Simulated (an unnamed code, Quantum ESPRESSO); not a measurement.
# Lattice dynamics of AgI (Fm-3m) in two programs, part 3 of 4

How does AgI (Fm-3m) vibrate, and is this structure a minimum?

Quantum ESPRESSO 7.5; DFT LDA, scalar-relativistic, plane waves, PseudoDojo norm-conserving pseudopotentials.

So far, lowest frequency on the path (cm⁻¹): step 7 (dispersion) -42.4. Also highest frequency (cm⁻¹): step 7 119. The relaxed cell has a = 5.905 Å (conventional setting).

**8. Sums over the zone**

Sums over the zone need many more wavevectors than were solved, so the interpolation is sampled on a dense mesh.

matdyn.in

```
 &input
    asr='crystal',
    flfrc='x.fc',
    dos=.true.,
    fldos='x.dos',
    nk1=13,
    nk2=13,
    nk3=13,
    deltaE=1.0,
 /
```

On the command line:

```console
> matdyn.x -in matdyn.in > matdyn.out
```

Numbers of over 12 decimals in the logs are rounded to 6 here.

What it wrote:

```text
[banner, memory and clock lines left out]
Program MATDYN v.7.5

 mass for atomic type   1 not given; uses mass from file x.fc
 mass for atomic type   2 not given; uses mass from file x.fc
 Norm of the difference between old and new effective charges:    7.253e-17

 Norm of the difference between old and new force-constants:   1.97898e-05
```

Numbers from this step:

```
share of modes beyond 3i cm⁻¹ on the dense interpolated mesh : 0.1004
```

The phonon density of states has structure finer than the step of the table below, so its rows give means over 5 cm⁻¹, whole bins alone (the curve runs from -41.8 to 118 cm⁻¹). Peaks (cm⁻¹: height): total 31.2: 0.0564, 63.2: 0.101, 76.2: 0.0899, 92.2: 0.0874, 110.2: 0.0964; Ag 31.2: 0.0281, 63.2: 0.0867, 76.2: 0.0627, 91.2: 0.0624; I 31.2: 0.0283, 97.2: 0.0371, 110.2: 0.0788.

Tetrahedra. Phonon density of states against wavenumber; means over each step; values in 1/cm⁻¹/cell:

```tsv
wavenumber (cm⁻¹)	total	Ag	I
-35	0.00943	3.1e-4	0.00912
-30	0.0143	7.2e-4	0.0136
-25	0.0183	0.00133	0.0170
-20	0.0195	0.00210	0.0174
-15	0.0179	0.00285	0.0151
-10	0.0186	0.00391	0.0147
-5	0.0237	0.00661	0.0171
0	0.0188	0.00505	0.0138
5	0.0175	0.00474	0.0127
10	0.0180	0.00519	0.0129
15	0.0204	0.00625	0.0142
20	0.0243	0.00813	0.0162
25	0.0341	0.0132	0.0210
30	0.0476	0.0222	0.0253
35	0.0385	0.0186	0.0199
40	0.0376	0.0197	0.0179
45	0.0253	0.0152	0.0101
50	0.0128	0.00911	0.00367
55	0.0204	0.0150	0.00543
60	0.0470	0.0379	0.00914
65	0.0868	0.0745	0.0122
70	0.0610	0.0503	0.0107
75	0.0700	0.0502	0.0198
80	0.0770	0.0540	0.0230
85	0.0598	0.0400	0.0198
90	0.0673	0.0460	0.0213
95	0.0605	0.0320	0.0284
100	0.0506	0.0178	0.0328
105	0.0664	0.0162	0.0502
110	0.0849	0.0159	0.0690
115	0.0272	0.00368	0.0235
```

**9. Modes with the sum rule**

A rigid shift of the crystal must cost nothing, but grids and finite bases break this; the acoustic sum rule is imposed before the matrix is diagonalised again. With Born charges the intensities follow, and the static dielectric tensor.

dynmat.in

```
 &input
    fildyn='x.dyn1',
    asr='simple',
    lperm=.true.,
 /
```

On the command line:

```console
> dynmat.x -in dynmat.in > dynmat.out
```

What it wrote:

```text
[banner, memory and clock lines left out]
Program DYNMAT v.7.5

     Reading Dynamical Matrix from file x.dyn1
     ...Force constants read
     ...epsilon and Z* read
     A direction for q was not specified:TO-LO splitting will be absent

     Polarizability (A^3 units)
     multiply by 0.274954 for Clausius-Mossotti correction
        32.409382   -0.000000   -0.000000
        -0.000000   32.409382    0.000000
        -0.000000    0.000000   32.409382

     IR activities are in (D/A)^2/amu units

# mode   [cm-1]    [THz]      IR
    1     -0.00   -0.0000    0.0000
    2      0.00    0.0000    0.0000
    3      0.00    0.0000    0.0000
    4     75.22    2.2550    1.1257
    5     75.22    2.2550    1.1257
    6     75.22    2.2550    1.1257

Electronic dielectric permittivity tensor (relative, adimensional)
         8.910909   -0.000000   -0.000000
        -0.000000    8.910909    0.000000
        -0.000000    0.000000    8.910909

 ... with zone-center polar mode contributions
        17.153720   -0.000000    0.000000
        -0.000000   17.153720   -0.000000
         0.000000   -0.000000   17.153720
```

Numbers from this step:

```
highest optical zone-centre mode (no LO-TO term) : 75.22 cm⁻¹
lowest optical zone-centre mode                  : 75.22 cm⁻¹
mean static dielectric constant                  : 17.15
```

Zone-centre frequencies as printed; negative means imaginary. Modes:

```tsv
mode	frequency (cm⁻¹)
1	0
2	0
3	0
4	75.22
5	75.22
6	75.22
```

Degenerate modes summed, no LO-TO term. Infrared lines, with heights relative to the strongest:

```tsv
position (cm⁻¹)	lines merged	label	IR intensity, relative
75	3	T1u	100
```

Static dielectric tensor (ions relaxed, fixed cell):

```
17.15  0.00  0.00
 0.00 17.15  0.00
 0.00  0.00 17.15
```

The rule moves no optical mode by more than 0.1 cm⁻¹.

**10. Sum rules set otherwise: a sum rule for molecules or wires on a crystal**

This rule also removes rotations, which suits molecules and not a crystal; it is tried to see the harm.

dynmat.in

```
 &input
    fildyn='x.dyn1',
    asr='zero-dim',
    lperm=.true.,
 /
```

On the command line:

```console
> dynmat.x -in dynmat.in > dynmat.out
```

What it wrote:

```text
[banner, memory and clock lines left out]
Program DYNMAT v.7.5

     Reading Dynamical Matrix from file x.dyn1
     ...Force constants read
     ...epsilon and Z* read
     Acoustic Sum Rule: || Z*(ASR) - Z*(orig)|| =    3.373663E+00
     Acoustic Sum Rule: ||dyn(ASR) - dyn(orig)||=    7.064649E-02
     A direction for q was not specified:TO-LO splitting will be absent

     Polarizability (A^3 units)
     multiply by 0.274954 for Clausius-Mossotti correction
        32.409382   -0.000000   -0.000000
        -0.000000   32.409382    0.000000
        -0.000000    0.000000   32.409382

     IR activities are in (D/A)^2/amu units

# mode   [cm-1]    [THz]      IR
    1     -0.00   -0.0000    0.0000
    2     -0.00   -0.0000    0.0000
    3     -0.00   -0.0000    0.0000
    4      0.00    0.0000    0.0000
    5      0.00    0.0000    0.0000
    6     75.23    2.2554    1.1257

Electronic dielectric permittivity tensor (relative, adimensional)
         8.910909   -0.000000   -0.000000
        -0.000000    8.910909    0.000000
        -0.000000    0.000000    8.910909

 ... with zone-center polar mode contributions
        11.657579   -2.746670   -2.746670
        -2.746670   11.657579    2.746670
        -2.746670    2.746670   11.657579
```

The run ended normally, but on settings that are not sound.

The fault: a sum rule for molecules or wires on a crystal; 2 optical modes are projected out to zero frequency, as if they were rotations, and the static dielectric tensor is spoilt.

For a crystal the rule has to be 'simple' or 'crystal'.

Zone-centre frequencies as printed; negative means imaginary. Modes:

```tsv
mode	frequency (cm⁻¹)
1	0
2	0
3	0
4	0
5	0
6	75.23
```

**11. Sum rules set otherwise (asr no)**

Without the rule the raw error of the acoustic modes shows.

dynmat.in

```
 &input
    fildyn='x.dyn1',
    asr='no',
    lperm=.true.,
 /
```

On the command line:

```console
> dynmat.x -in dynmat.in > dynmat.out
```

What it wrote:

```text
[banner, memory and clock lines left out]
Program DYNMAT v.7.5

     Reading Dynamical Matrix from file x.dyn1
     ...Force constants read
     ...epsilon and Z* read
     A direction for q was not specified:TO-LO splitting will be absent

     Polarizability (A^3 units)
     multiply by 0.274954 for Clausius-Mossotti correction
        32.409382   -0.000000   -0.000000
        -0.000000   32.409382    0.000000
        -0.000000    0.000000   32.409382

     IR activities are in (D/A)^2/amu units

# mode   [cm-1]    [THz]      IR
    1      1.38    0.0414    0.0001
    2      1.38    0.0414    0.0001
    3      1.38    0.0414    0.0001
    4     75.23    2.2555    1.1240
    5     75.23    2.2555    1.1240
    6     75.23    2.2555    1.1240

Electronic dielectric permittivity tensor (relative, adimensional)
         8.910909   -0.000000   -0.000000
        -0.000000    8.910909    0.000000
        -0.000000    0.000000    8.910909

 ... with zone-center polar mode contributions
        17.137576   -0.000000    0.000000
        -0.000000   17.137576    0.000000
         0.000000    0.000000   17.137576
```

Read from the output:

```
highest optical zone-centre mode (no LO-TO term) : 75.23 cm⁻¹
lowest optical zone-centre mode                  : 75.23 cm⁻¹
mean static dielectric constant                  : 17.14
```

Zone-centre frequencies as printed; negative means imaginary. Modes:

```tsv
mode	frequency (cm⁻¹)
1	1.38
2	1.38
3	1.38
4	75.23
5	75.23
6	75.23
```

Against the first rule no mode moves by more than 1.4 cm⁻¹.

**12. Modes along a direction of q (1 0 0)**

A longitudinal polar mode sets up a macroscopic field that stiffens it; the term hangs on the direction from which q goes to zero.

dynmat.in

```
 &input
    fildyn='x.dyn1',
    asr='simple',
    q(1)=1.0,
    q(2)=0.0,
    q(3)=0.0,
 /
```

On the command line:

```console
> dynmat.x -in dynmat.in > dynmat.out
```

What it wrote:

```text
[banner, memory and clock lines left out]
Program DYNMAT v.7.5

     Reading Dynamical Matrix from file x.dyn1
     ...Force constants read
     ...epsilon and Z* read

     Polarizability (A^3 units)
     multiply by 0.274954 for Clausius-Mossotti correction
        32.409382   -0.000000   -0.000000
        -0.000000   32.409382    0.000000
        -0.000000    0.000000   32.409382

     IR activities are in (D/A)^2/amu units

# mode   [cm-1]    [THz]      IR
    1     -0.00   -0.0000    0.0000
    2     -0.00   -0.0000    0.0000
    3      0.00    0.0000    0.0000
    4     75.22    2.2550    1.1257
    5     75.22    2.2550    1.1257
    6    104.36    3.1287    1.1257
```

Numbers from this step:

| Property | Result |
| --- | --- |
| highest mode moved by the LO-TO term | 104.4 cm⁻¹ |

Zone-centre frequencies as printed; negative means imaginary. Modes:

```tsv
mode	frequency (cm⁻¹)
1	0
2	0
3	0
4	75.22
5	75.22
6	104.4
```

The field moves one mode, from 75 to 104 cm⁻¹; the others stay.

**13. The dispersion under another sum rule (asr simple)**

The sum rule corrects the force constants themselves, so it can shift branches at any wavevector, low ones most.

matdyn.in

```
 &input
    asr='simple',
    flfrc='x.fc',
    flfrq='x.freq',
    flvec='x.modes',
    q_in_band_form=.true.,
    q_in_cryst_coord=.true.,
 /
8
  0.0000000   0.0000000   0.0000000   8  ! GAMMA
  0.0000000   0.5000000   0.5000000   8  ! X
 -0.0000000   0.6250000   0.3750000   1  ! U
 -0.3750000   0.3750000  -0.0000000   8  ! K
  0.0000000   0.0000000   0.0000000   8  ! GAMMA
 -0.0000000   0.5000000  -0.0000000   8  ! L
 -0.2500000   0.5000000   0.2500000   8  ! W
  0.0000000   0.5000000   0.5000000   1  ! X
```

On the command line:

```console
> matdyn.x -in matdyn.in > matdyn.out
```

What it wrote:

```text
[banner, memory and clock lines left out]
Program MATDYN v.7.5

 mass for atomic type   1 not given; uses mass from file x.fc
 mass for atomic type   2 not given; uses mass from file x.fc
```

At the labelled points the branches move by no more than 0.2 cm⁻¹.

(Part 3 of 4 ends here.)

[Host names and launcher messages were left out of these logs when they were recorded.]

[Logs are printed without paths, hosts, clocks, repeated set-up lines and the standing remarks that a program may print on its own settings, such as how far it seeks lower states.]

[Hosts, paths, dates, database ids (printed as entryN), source tags and the programs' standing remarks are cut or masked in the printed files.]
